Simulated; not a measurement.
# Collinear magnetic orders of MnAu4

Aim: find out whether MnAu4 carries moments, and which collinear order costs least.

Program: an electronic-structure code. Level of theory: PBE; plane-wave spin-polarised DFT, collinear, PAW, self-consistent single point; PAW set soft_1. Results are calculated unless marked as measured.

## Step 1: Starting point

Symmetry: I4/m, No. 87, tetragonal system. The conventional cell has a = 6.531 Å, b = 6.531 Å, c = 4.002 Å, α = 90.00°, β = 90.00°, γ = 90.00°. Mn has 12 Au at 2.86 to 2.93 Å nearest. Nearest to Au lie 9 Au at 2.85 to 2.98 Å and 3 Mn at 2.86 to 2.93 Å. Farther neighbours are not listed.

## Step 2: Order 1, typed as ferro +

A self-consistent run from these starting moments shows which magnetic state they lead to.

All moments start parallel, the simplest order.

Input file input.yaml:

```yaml
crystal:
  lattice:
    - [-3.2652766479, 3.2652766479, 2.0010586799]
    - [3.2652766479, -3.2652766479, 2.0010586799]
    - [3.2652766479, 3.2652766479, -2.0010586799]
  atoms:
    - { symbol: Mn, position: [0.0, 0.0, 0.0], spin: 3.5 }
    - { symbol: Au, position: [0.60154496, 0.79538826, 0.39693323] }
    - { symbol: Au, position: [0.79538826, 0.39845504, 0.1938433] }
    - { symbol: Au, position: [0.20461174, 0.60154496, 0.8061567] }
    - { symbol: Au, position: [0.39845504, 0.20461174, 0.60306677] }
magnetization:
  spin_polarized: true
kpoints:
  mp_grid: { grid: [10, 10, 10] }
hamiltonian:
  xc: pbe
  pseudopotentials: { kind: paw, paw: { folder: soft_1 } }
scf:
  occupations: { method: fermi_dirac, width: 0.05 }
  lower_state_search: "off"
checkpoint:
  write: ground.run
  compress: false
  write_wavefunctions: false
  write_every: 100000
```

Run with:

```console
$ dft run input.yaml --threads 4 --pin off --max-ram 8192MiB --backend cpu --events-out ev --progress --plain --runs-dir out
```

Numbers of over 12 decimals in the logs are rounded to 6 here.

What it wrote:

```text
Engine: dft, aarch64-unknown-linux-gnu
Pseudopotentials: kind: paw
Pseudopotential: Mn, paw, valence charge 15, recommended cutoff 420 eV (normal), soft_1/Mn.paw
Pseudopotential: Au, paw, valence charge 19, recommended cutoff 420 eV (normal), soft_1/Au.paw
Functional definition: PBE
  parameter kappa = 0.804
  parameter beta = 0.066725
  exchange = pbe_x(kappa = kappa, mu = beta*pi^2/3)
  correlation = pbe_c(beta = beta)
Crystal: 5 atoms, lattice volume = 85.341 Å³
Basis set: ecut = 420 eV, 1671 PW (Γ)
Bands: 57, of which v1, the nominal top of the filled ones, is band 46 counted from 1 (45 counted from 0)
Symmetry: 8 space group operations
Space group: I4/m (ITA 87), of the structure as read, at distance tolerance 4.4e-5 Å
Magnetic group: BNS 87.75 (UNI 735), of the structure as read, at distance tolerance 4.4e-5 Å
k-points: 144 of 1000
Non-local potential: Mn, projectors of the file, l = 0: 3, l = 1: 2, l = 2: 3, l = 3: 1
Non-local potential: Au, projectors of the file, l = 0: 3, l = 1: 2, l = 2: 2, l = 3: 1
PAW form: soft (Blöchl's): semilocal exchange-correlation on the pseudo side does not see the compensation charge
PAW one-centre angular grid: Mn, 590 points (default); XC on 64 Gauss nodes
PAW one-centre angular grid: Au, 590 points (default); XC on 64 Gauss nodes
Initial density: superposition of atomic densities (chi_scale 0.1, normalization cell, long waves kept (reshape's long-wave potential 0.01 eV rms))
Starting moments: Σ|m| = 3.5 μB on 1 of 5 sites
Initial wavefunctions: pseudopotential atomic-orbital guess
Functional: x = pbe(κ = 0.804, μ = 0.219515), c = pbe(β = 0.066725)
SCF iter   1: F=—  HF=-56531.162612 eV  |F-HF|=—  |Δ(HF+E_count)|=         —  Δρ=3.60e-1 (↑1.43e-1 ↓3.60e-1)  dr2=2.92e2  dr2_m=1.20e1  M=0.138 μB ∫|m|=0.308 μB  β_m=0.30  ethr=3.10e-3  ⟨swp⟩=5.4  Hψ=51972  notcnv=0  defer=108
preconditioner: auto → Kerker (q_TF=auto, 2.758 Å⁻¹)  [metal: Δε(μ)=0.001 eV  Ē_g=9.085 eV  σ=0.050 eV  W_gap=0.00  n_scr=36 (ndim 8)  ℏωp=28.7 eV  f_vac=0.000  D(μ)=6.53/eV (n_scr^D=70)]
spin=Collinear: Kerker preconditioning applied to the charge; magnetization (m = ρ↑ − ρ↓) channel mixes plain (no charge-response kernel on spin).
SCF iter   2: F=—  HF=-56509.011585 eV  |F-HF|=—  |Δ(HF+E_count)|=    2.22e1  Δρ=1.11e-1 (↑1.11e-1 ↓8.74e-2)  dr2=2.23e1  dr2_m=1.63e-1  M=3.507 μB ∫|m|=3.672 μB  β_m=0.30  ethr=3.10e-3  ⟨swp⟩=4.0  Hψ=38847  notcnv=0  defer=888
SCF iter   3: F=—  HF=-56504.799694 eV  |F-HF|=—  |Δ(HF+E_count)|=    4.21e0  Δρ=4.13e-2 (↑2.34e-2 ↓4.13e-2)  dr2=3.15e0  dr2_m=2.65e-1  M=3.777 μB ∫|m|=4.024 μB  β_m=0.30  ethr=3.10e-3  ⟨swp⟩=2.9  Hψ=34423  notcnv=0  defer=1161
SCF iter   4: F=—  HF=-56504.193684 eV  |F-HF|=—  |Δ(HF+E_count)|=   6.06e-1  Δρ=4.04e-2 (↑4.04e-2 ↓9.74e-3)  dr2=2.73e0  dr2_m=3.10e-1  M=3.727 μB ∫|m|=3.998 μB  β_m=0.30  ethr=3.10e-3  ⟨swp⟩=2.5  Hψ=34109  notcnv=0  defer=903
SCF iter   5: F=—  HF=-56504.603631 eV  |F-HF|=—  |Δ(HF+E_count)|=   4.10e-1  Δρ=5.27e-2 (↑2.62e-2 ↓5.27e-2)  dr2=5.35e0  dr2_m=1.77e-1  M=3.993 μB ∫|m|=4.223 μB  β_m=0.30  ethr=3.00e-3  ⟨swp⟩=3.0  Hψ=31584  notcnv=0  defer=882
SCF iter   6: F=—  HF=-56504.104593 eV  |F-HF|=—  |Δ(HF+E_count)|=   4.99e-1  Δρ=3.29e-2 (↑9.63e-3 ↓3.29e-2)  dr2=8.12e-1  dr2_m=3.23e-1  M=4.101 μB ∫|m|=4.377 μB  β_m=0.30  ethr=3.00e-3  ⟨swp⟩=2.0  Hψ=21919  notcnv=0  defer=1172
Mixer restart at iter 6: flushing history
spin-set hold released at iteration 6 (the charge has settled, or the pull on large starting moments outlasts its swing): the magnetisation degrees of freedom join the quasi-Newton model from the next iteration; the mixer history was flushed
SCF iter   7: F=—  HF=-56504.048100 eV  |F-HF|=—  |Δ(HF+E_count)|=   5.65e-2  Δρ=1.78e-2 (↑1.67e-2 ↓1.78e-2)  dr2=4.59e-2  dr2_m=2.26e-1  M=4.093 μB ∫|m|=4.401 μB  β_m=0.48  ethr=8.92e-4  ⟨swp⟩=2.1  Hψ=19337  notcnv=0  defer=1179
SCF iter   8: F=—  HF=-56504.074280 eV  |F-HF|=—  |Δ(HF+E_count)|=   2.62e-2  Δρ=1.16e-2 (↑5.45e-3 ↓1.16e-2)  dr2=6.53e-2  dr2_m=5.50e-2  M=4.133 μB ∫|m|=4.462 μB  β_m=0.61  ethr=5.04e-5  ⟨swp⟩=2.1  Hψ=27819  notcnv=0  defer=1129
SCF iter   9: F=—  HF=-56504.080439 eV  |F-HF|=—  |Δ(HF+E_count)|=   6.16e-3  Δρ=1.46e-3 (↑1.46e-3 ↓1.11e-3)  dr2=3.77e-3  dr2_m=5.48e-5  M=4.142 μB ∫|m|=4.505 μB  β_m=0.73  ethr=5.04e-5  ⟨swp⟩=2.0  Hψ=20370  notcnv=0  defer=1132
SCF iter  10: F=—  HF=-56504.080256 eV  |F-HF|=—  |Δ(HF+E_count)|=   1.83e-4  Δρ=5.72e-4 (↑5.72e-4 ↓1.84e-4)  dr2=2.19e-4  dr2_m=6.15e-5  M=4.143 μB ∫|m|=4.508 μB  β_m=0.87  ethr=4.14e-6  ⟨swp⟩=1.9  Hψ=18371  notcnv=0  defer=1091
SCF iter  11: F=—  HF=-56504.080258 eV  |F-HF|=—  |Δ(HF+E_count)|=   1.59e-6  Δρ=1.61e-4 (↑1.01e-4 ↓1.61e-4)  dr2=7.72e-5  dr2_m=1.09e-6  M=4.146 μB ∫|m|=4.513 μB  β_m=0.93  ethr=2.41e-7  ⟨swp⟩=2.0  Hψ=27177  notcnv=0  defer=1091
SCF iter  12: F=—  HF=-56504.080243 eV  |F-HF|=—  |Δ(HF+E_count)|=   1.43e-5  Δρ=1.13e-4 (↑1.13e-4 ↓4.76e-5)  dr2=2.84e-5  dr2_m=1.01e-6  M=4.146 μB ∫|m|=4.513 μB  β_m=0.91  ethr=8.48e-8  ⟨swp⟩=1.0  Hψ=15737  notcnv=0  defer=1091
SCF iter  13: F=—  HF=-56504.080240 eV  |F-HF|=—  |Δ(HF+E_count)|=   3.31e-6  Δρ=1.79e-5 (↑1.79e-5 ↓6.96e-6)  dr2=5.41e-7  dr2_m=7.18e-8  M=4.146 μB ∫|m|=4.513 μB  β_m=0.91  ethr=3.12e-8  ⟨swp⟩=1.8  Hψ=16009  notcnv=0  defer=1091
SCF iter  14: F=-56504.080240 eV  HF=-56504.080240 eV  |F-HF|=6.68e-9  |Δ(HF+E_count)|=   4.24e-8  Δρ=6.22e-6 (↑6.22e-6 ↓2.90e-6)  dr2=1.31e-8  dr2_m=1.54e-8  M=4.145 μB ∫|m|=4.513 μB  ethr=1.10e-10  ⟨swp⟩=1.4  Hψ=38188  notcnv=0
SCF 1 converged in 14 iterations: F = -56504.080240 eV  dr2 = 1.31e-8
  greatest PAW one-centre occupation: 1.000 electrons in one spin orbital (limit 2), on the Mn atom at site 0 (counted from 0), in its partial waves of l = 1
SCF converged after 14 iterations
Magnetization: 4.1455 μB (47.5727 up, 43.4273 down)
Absolute magnetization: 4.5178 μB (∫|ρ↑−ρ↓|, with the PAW one-centre terms)
Spin contamination: 0.2791 ħ² per cell (⟨S²⟩ above its minimum at these occupations)
Per-site moments (μB) at R_I (Å): [(4.018174, 1.178713), (0.026838, 1.175107), (0.026838, 1.175107), (0.026838, 1.175107), (0.026838, 1.175107)]
Free energy (F): -56504.080240 eV
Harris-Foulkes:  -56504.080240 eV  (|F-HF|=6.68e-9)
Internal energy: -56504.067370 eV  (E = F + TS)
E sigma→0 (E₀):  -56504.073805 eV
Entropy (-TS):   -0.012870 eV (-2.574 meV/atom)
Fermi energy:    18.971638 eV
--- Per-component energies (eV) ---
  E_band       = -1145.467041
  E_kinetic    = 2623.261360
  E_local      = -9154.573390  (includes V_loc(G=0)·N_el)
  E_nonlocal   = 854.308935
  E_hartree    = 3826.451278
  E_xc         = -969.087537
  E_vxc        = -1183.732395  (∫ρ·V_xc dr)
  E_paw        = -40255.904339  (= ΣΔE_a)
  E_vpaw       = -1937.647853  (= ΣTr[D̂ρ^β])
  E_aug_tail   = 0.006770  (compensation charges beyond the density's cutoff)
  E_ewald      = -13428.530447
  E_smearing   = -0.012870  (= −TS)
  E_closure    = 0.000000  (closes the sum)
  Σ components = -56504.080240   (vs F -56504.080240, Δ=0.00e0)
```

The job ended after 27 s (4 threads of Arm Neoverse V1, shared host; peak memory 1 GiB; 1.7 min of CPU time).

Reading the cycles: dr2 is the Hartree energy of the density residual (eV), the measure of convergence; HF is the Harris–Foulkes estimate of the energy, which meets the free energy F at convergence.

Site moment by atom:

```csv
atom,site moment (μB)
Mn1,4.02
Au2,0.03
Au3,0.03
Au4,0.03
Au5,0.03
```

The run ends ferromagnetic, with moments up to 4.02 μB.

## Step 3: Run 2 (antiferro q=(0,0,1/2) +−)

Wavevectors q are in fractions of the reciprocal vectors of the first cell as typed.

Opposed moments come next; the k mesh has the same density, so that energies compare.

This order needs a doubled cell of 10 atoms.

input.yaml, the sections that differ from step 2:

```yaml
crystal:
  lattice:
    - [-3.2652766479, 3.2652766479, 2.0010586799]
    - [3.2652766479, -3.2652766479, 2.0010586799]
    - [6.5305532958, 6.5305532958, -4.0021173598]
  atoms:
    - { symbol: Mn, position: [0.0, 0.0, 0.0], spin: 3.5 }
    - { symbol: Mn, position: [0.0, 0.0, 0.5], spin: -3.5 }
    - { symbol: Au, position: [0.60154496, 0.79538826, 0.198466615] }
    - { symbol: Au, position: [0.60154496, 0.79538826, 0.698466615] }
    - { symbol: Au, position: [0.79538826, 0.39845504, 0.09692165] }
    - { symbol: Au, position: [0.79538826, 0.39845504, 0.59692165] }
    - { symbol: Au, position: [0.20461174, 0.60154496, 0.40307835] }
    - { symbol: Au, position: [0.20461174, 0.60154496, 0.90307835] }
    - { symbol: Au, position: [0.39845504, 0.20461174, 0.301533385] }
    - { symbol: Au, position: [0.39845504, 0.20461174, 0.801533385] }
kpoints:
  mp_grid: { grid: [10, 10, 5] }
# magnetization, hamiltonian, scf, checkpoint: as in step 2
```

What it wrote:

```text
[...]
Crystal: 10 atoms, lattice volume = 170.683 Å³
Basis set: ecut = 420 eV, 3339 PW (Γ)
Bands: 114, of which v1, the nominal top of the filled ones, is band 91 counted from 1 (90 counted from 0)
Symmetry: 4 space group operations
[...]
k-points: 141 of 500
[...]
Starting moments: Σ|m| = 7 μB on 2 of 10 sites
Starting magnetic order: antiferromagnet; a translation exchanges its spin sublattices: spin-degenerate at every k-point
[...]
SCF iter   1: F=—  HF=-113062.329108 eV  |F-HF|=—  |Δ(HF+E_count)|=         —  Δρ=2.74e-1 (↑2.74e-1 ↓2.74e-1)  dr2=5.84e2  dr2_m=2.39e1  M=0.000 μB ∫|m|=0.543 μB  β_m=0.30  ethr=3.10e-3  ⟨swp⟩=4.3  Hψ=49387  notcnv=0  defer=569
[...]
SCF iter  14: F=-113008.001947 eV  HF=-113008.001947 eV  |F-HF|=1.36e-8  |Δ(HF+E_count)|=   2.80e-8  Δρ=2.04e-6 (↑2.04e-6 ↓2.04e-6)  dr2=1.92e-8  dr2_m=2.84e-9  M=0.000 μB ∫|m|=9.021 μB  ethr=5.49e-11  ⟨swp⟩=2.0  Hψ=42834  notcnv=0
SCF 1 converged in 14 iterations: F = -113008.001947 eV  dr2 = 1.92e-8
[...]
SCF converged after 14 iterations
Magnetization: 0.0000 μB (91.0000 up, 91.0000 down)
Absolute magnetization: 9.0295 μB (∫|ρ↑−ρ↓|, with the PAW one-centre terms)
[...]
Per-site moments (μB) at R_I (Å): [(4.058162, 1.178713), (-4.058162, 1.178713), (0.017270, 1.175107), (-0.017270, 1.175107), (0.042454, 1.175107), (-0.042454, 1.175107), (-0.042454, 1.175107), (0.042454, 1.175107), (-0.017270, 1.175107), (0.017270, 1.175107)]
Free energy (F): -113008.001947 eV
[...]
Internal energy: -113007.972063 eV  (E = F + TS)
E sigma→0 (E₀):  -113007.987005 eV
Entropy (-TS):   -0.029884 eV (-2.988 meV/atom)
Fermi energy:    19.031745 eV
[...]
```

Elapsed: 55 s, on 4 threads; peak memory 2.8 GiB.

Site moment by atom:

```csv
atom,site moment (μB)
Mn1,4.06
Mn2,-4.06
Au3,0.02
Au4,-0.02
Au5,0.04
Au6,-0.04
Au7,-0.04
Au8,0.04
Au9,-0.02
Au10,0.02
```

The run ends antiferromagnetic, with moments up to 4.06 μB, 15.9 meV an atom above the first run in free energy.

## Step 4: Order 3, typed as antiferro q=(1/2,1/2,1/2) +−

A self-consistent run from these starting moments shows which magnetic state they lead to.

This order needs a doubled cell of 10 atoms.

This run holds the same structure in another cell (a 5.033 → 10.065 Å, b 5.033 → 4.002 Å, c 10.065 → 6.531 Å, α 99.1 → 90.0°, β 99.1 → 49.5°, γ 133.1 → 66.6°).

input.yaml, the sections that differ from step 3:

```yaml
crystal:
  lattice:
    - [-6.5305532958, 6.5305532958, 4.0021173598]
    - [0.0, 0.0, 4.0021173598]
    - [0.0, 6.5305532958, 0.0]
  atoms:
    - { symbol: Mn, position: [0.0, 0.0, 0.0], spin: 3.5 }
    - { symbol: Mn, position: [0.5, 0.0, 0.0], spin: -3.5 }
    - { symbol: Au, position: [0.704611735, 0.79538826, 0.39693323] }
    - { symbol: Au, position: [0.204611735, 0.79538826, 0.39693323] }
    - { symbol: Au, position: [0.10154496, 0.39845504, 0.1938433] }
    - { symbol: Au, position: [0.60154496, 0.39845504, 0.1938433] }
    - { symbol: Au, position: [0.39845504, 0.60154496, 0.8061567] }
    - { symbol: Au, position: [0.89845504, 0.60154496, 0.8061567] }
    - { symbol: Au, position: [0.795388265, 0.20461174, 0.60306677] }
    - { symbol: Au, position: [0.295388265, 0.20461174, 0.60306677] }
kpoints:
  mp_grid: { grid: [5, 10, 10] }
# magnetization, hamiltonian, scf, checkpoint: as in step 3
```

What it wrote:

```text
[...]
Crystal: 10 atoms, lattice volume = 170.683 Å³
Basis set: ecut = 420 eV, 3329 PW (Γ)
Bands: 114, of which v1, the nominal top of the filled ones, is band 91 counted from 1 (90 counted from 0)
Symmetry: 8 space group operations
[...]
k-points: 81 of 500
[...]
Starting moments: Σ|m| = 7 μB on 2 of 10 sites
[...]
Per-site moments (μB) at R_I (Å): [(4.076582, 1.178713), (-4.076582, 1.178713), (0.017752, 1.175107), (-0.017752, 1.175107), (0.017752, 1.175107), (-0.017752, 1.175107), (-0.017752, 1.175107), (0.017752, 1.175107), (-0.017752, 1.175107), (0.017752, 1.175107)]
Free energy (F): -113007.973115 eV
[...]
Internal energy: -113007.944859 eV  (E = F + TS)
E sigma→0 (E₀):  -113007.958987 eV
Entropy (-TS):   -0.028257 eV (-2.826 meV/atom)
Fermi energy:    19.030767 eV
[...]
[key lines of the parts left out:]
SCF converged after 14 iterations
Magnetization: 0.0000 μB (91.0000 up, 91.0000 down)
```

It took 41 s on 4 threads; peak memory 1.9 GiB; 2.7 min of CPU time.

Site moment by atom:

```csv
atom,site moment (μB)
Mn1,4.08
Mn2,-4.08
Au3,0.02
Au4,-0.02
Au5,0.02
Au6,-0.02
Au7,-0.02
Au8,0.02
Au9,-0.02
Au10,0.02
```

The run ends antiferromagnetic, with moments up to 4.08 μB, 18.7 meV an atom above the first run in free energy.

## Step 5: Order 4, typed as antiferro q=(0,1/2,0) +−

The cell is doubled to 10 atoms to hold this order.

This run holds the same structure in another cell (a 10.065 → 5.033 Å, b 4.002 → 10.065 Å, c 6.531 → 5.033 Å, α 90.0 → 99.1°, β 49.5 → 99.1°, γ 66.6 → 133.1°).

input.yaml, the sections that differ from step 4:

```yaml
crystal:
  lattice:
    - [-3.2652766479, 3.2652766479, 2.0010586799]
    - [6.5305532958, -6.5305532958, 4.0021173598]
    - [3.2652766479, 3.2652766479, -2.0010586799]
  atoms:
    - { symbol: Mn, position: [0.0, 0.0, 0.0], spin: 3.5 }
    - { symbol: Mn, position: [0.0, 0.5, 0.0], spin: -3.5 }
    - { symbol: Au, position: [0.60154496, 0.39769413, 0.39693323] }
    - { symbol: Au, position: [0.60154496, 0.89769413, 0.39693323] }
    - { symbol: Au, position: [0.79538826, 0.19922752, 0.1938433] }
    - { symbol: Au, position: [0.79538826, 0.69922752, 0.1938433] }
    - { symbol: Au, position: [0.20461174, 0.30077248, 0.8061567] }
    - { symbol: Au, position: [0.20461174, 0.80077248, 0.8061567] }
    - { symbol: Au, position: [0.39845504, 0.10230587, 0.60306677] }
    - { symbol: Au, position: [0.39845504, 0.60230587, 0.60306677] }
kpoints:
  mp_grid: { grid: [10, 5, 10] }
# magnetization, hamiltonian, scf, checkpoint: as in step 4
```

What it wrote:

```text
[...]
Crystal: 10 atoms, lattice volume = 170.683 Å³
Basis set: ecut = 420 eV, 3335 PW (Γ)
Bands: 114, of which v1, the nominal top of the filled ones, is band 91 counted from 1 (90 counted from 0)
Symmetry: 2 space group operations
[...]
k-points: 252 of 500
[...]
Starting moments: Σ|m| = 7 μB on 2 of 10 sites
[...]
Free energy (F): -113007.996496 eV
[...]
Internal energy: -113007.966113 eV  (E = F + TS)
E sigma→0 (E₀):  -113007.981305 eV
Entropy (-TS):   -0.030383 eV (-3.038 meV/atom)
Fermi energy:    18.989424 eV
[...]
[key lines of the parts left out:]
SCF converged after 14 iterations
Magnetization: 0.0000 μB (91.0000 up, 91.0000 down)
```

The job ended after 1.9 min (4 threads; peak memory 4.6 GiB; 7.4 min of CPU time).

The run ends antiferromagnetic, with moments up to 4.06 μB, 16.4 meV an atom above the first run in free energy.

## Step 6: The states side by side

Lowest of the starts tried; no proof of the ground state. Ranking, by row:

```csv
typed order,final state,order kept,energy over the lowest (meV an atom),energy (meV a magnetic atom),largest moment (μB),net moment (μB a cell),atoms
ferro +,ferromagnetic,yes,0,0,4.018,4.145,5
"antiferro q=(0,0,1/2) +-",antiferromagnetic,yes,15.85,79.27,4.058,0,10
"antiferro q=(0,1/2,0) +-",antiferromagnetic,yes,16.4,81.99,4.064,0,10
"antiferro q=(1/2,1/2,1/2) +-",antiferromagnetic,yes,18.74,93.68,4.077,0,10
```

## Step 7: Do the couplings give these energies?

Couplings from a run on the lowest state (constrained moments), the nearest shells, then any above a tenth of the largest J:

```csv
pair,distance (Å),mean J (meV),range within the shell (meV)
Mn–Mn,4.00,5.79,0
Mn–Mn,5.03,3.57,0
Mn–Mn,6.53,-0.0217,0
Mn–Mn,7.57,1.47,0
Mn–Mn,7.66,0.985,0
Mn–Mn,8.00,0.320,0
Mn–Mn,9.24,-0.561,0
Mn–Mn,10.07,0.0781,0
Mn–Mn,10.33,1.06,0
Mn–Mn,10.52,0.669,0.79
```

With E = −Σ J e·e over ordered pairs, summed pair by pair out to 11.02 Å, the orders cost (meV a magnetic atom):

```csv
typed order,self-consistent,from the couplings
ferro +,0.0,0.0
"antiferro q=(0,0,1/2) +-",79.3,84.6
"antiferro q=(0,1/2,0) +-",82.0,87.0
"antiferro q=(1/2,1/2,1/2) +-",93.7,104.1
```

## Step 8: Summary of results

```
lowest state found                : ferromagnetic (typed ferro +)
largest site moment in that state : 4.02 μB
net moment a cell in that state   : 4.15 μB
next state                        : antiferromagnetic, 79.3 meV a magnetic atom higher
```

**Reading.** Of the runs that finished, the ferromagnetic state from the start «ferro +» lies lowest, with moments up to 4.02 μB, 79 meV a magnetic atom below the next, an antiferromagnetic state. The moments on Mn change by no more than 2 % between the orders, so they keep their size. The couplings rank the orders as the self-consistent runs do; the largest miss is 10.4 meV, on an order at 93.7 meV.

To bear in mind: Only free energies at a smearing of 0.05 eV are compared; with states at the Fermi level the differences shift at zero width. Only 4 distinct collinear end states were compared; further patterns, canted and longer-period orders are not in the ranking. The cell is a computed entry of a database, at its computed volume; whether it is the phase that this substance takes at low temperature was not checked, so the results belong to this structure alone. The program's own search for lower states was off in the run that this rests on.

[Logs and program files are shortened in this print: banners, set-up blocks, solver, clock and traceback lines can be left out without a mark of their own.]

[Logs are printed without paths, hosts, clocks, repeated set-up lines and the standing remarks that a program may print on its own settings, such as how far it seeks lower states.]

[Hosts, paths, dates, database ids (printed as entryN), source tags and the programs' standing remarks are cut or masked in the printed files.]

[Where a cell is said to come from a database of computed structures, the database is the Materials Project.]
